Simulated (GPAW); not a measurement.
An input for GPAW 26.7.0 (Ba2NF (R-3m)):

```python
import json
import numpy as np
from gpaw.mpi import world
from gpaw import GPAW
from gpaw.spinorbit import soc_eigenstates

path = [[0.000000, 0.000000, 0.000000],
    [0.062500, 0.062500, 0.062500],
    [0.125000, 0.125000, 0.125000],
    [0.187500, 0.187500, 0.187500],
    [0.250000, 0.250000, 0.250000],
    [0.312500, 0.312500, 0.312500],
    [0.375000, 0.375000, 0.375000],
    [0.437500, 0.437500, 0.437500],
    [0.500000, 0.500000, 0.500000],
    [0.539146, 0.460854, 0.500000],
    [0.578292, 0.421708, 0.500000],
    [0.617438, 0.382562, 0.500000],
    [0.656584, 0.343416, 0.500000],
    [0.695730, 0.304270, 0.500000],
    [0.734876, 0.265124, 0.500000],
    [0.774021, 0.225979, 0.500000],
    [0.813167, 0.186833, 0.500000],
    [0.500000, -0.186833, 0.186833],
    [0.500000, -0.163479, 0.163479],
    [0.500000, -0.140124, 0.140124],
    [0.500000, -0.116770, 0.116770],
    [0.500000, -0.093416, 0.093416],
    [0.500000, -0.070062, 0.070062],
    [0.500000, -0.046708, 0.046708],
    [0.500000, -0.023354, 0.023354],
    [0.500000, 0.000000, 0.000000],
    [0.437500, 0.000000, 0.000000],
    [0.375000, 0.000000, 0.000000],
    [0.312500, 0.000000, 0.000000],
    [0.250000, 0.000000, 0.000000],
    [0.187500, 0.000000, 0.000000],
    [0.125000, 0.000000, 0.000000],
    [0.062500, 0.000000, 0.000000],
    [0.000000, 0.000000, 0.000000],
    [0.042927, -0.042927, 0.000000],
    [0.085854, -0.085854, 0.000000],
    [0.128781, -0.128781, 0.000000],
    [0.171708, -0.171708, 0.000000],
    [0.214635, -0.214635, 0.000000],
    [0.257562, -0.257562, 0.000000],
    [0.300489, -0.300489, 0.000000],
    [0.343416, -0.343416, -0.000000],
    [0.656584, 0.000000, 0.343416],
    [0.637011, 0.000000, 0.362989],
    [0.617438, 0.000000, 0.382562],
    [0.597865, 0.000000, 0.402135],
    [0.578292, 0.000000, 0.421708],
    [0.558719, 0.000000, 0.441281],
    [0.539146, 0.000000, 0.460854],
    [0.519573, 0.000000, 0.480427],
    [0.500000, 0.000000, 0.500000],
    [0.437500, 0.000000, 0.437500],
    [0.375000, 0.000000, 0.375000],
    [0.312500, 0.000000, 0.312500],
    [0.250000, 0.000000, 0.250000],
    [0.187500, 0.000000, 0.187500],
    [0.125000, 0.000000, 0.125000],
    [0.062500, 0.000000, 0.062500],
    [0.000000, 0.000000, 0.000000]]
calc = GPAW('gs.gpw').fixed_density(kpts=path,
    symmetry='off',
    nbands=26,
    convergence={'bands': 22},
    txt='bands.txt')
res = {}
kpts = calc.get_ibz_k_points()
res['kpts'] = kpts
res['eigenvalues'] = [calc.get_eigenvalues(kpt=k) for k in range(len(kpts))]
res['n_electrons'] = calc.get_number_of_electrons()
res['soc'] = soc_eigenstates(calc).eigenvalues()

if world.rank == 0:
    with open('result.json', 'w') as f:
        json.dump(res, f, default=lambda x: x.tolist())
```

```sh
mpirun -n 4 gpaw python run.py
```

Question: How long will it take on 4 MPI ranks of Arm Neoverse V2, shared host, and how much memory?

It took 44 s; on shared hardware allow 22 s to 87 s. Peak host memory was 1.1 GiB.

[Paths, hosts, dates, memory and timing lines, banners, echoed tables and standing remarks are left out of the program output.]

[Logs are printed without paths, hosts, clocks, repeated set-up lines and the standing remarks that a program may print on its own settings, such as how far it seeks lower states.]

[Runs of the session that timed out or met a known fault of the program may be left out.]

[Hosts, paths, dates, database ids (printed as entryN), source tags and the programs' standing remarks are cut or masked in the printed files.]
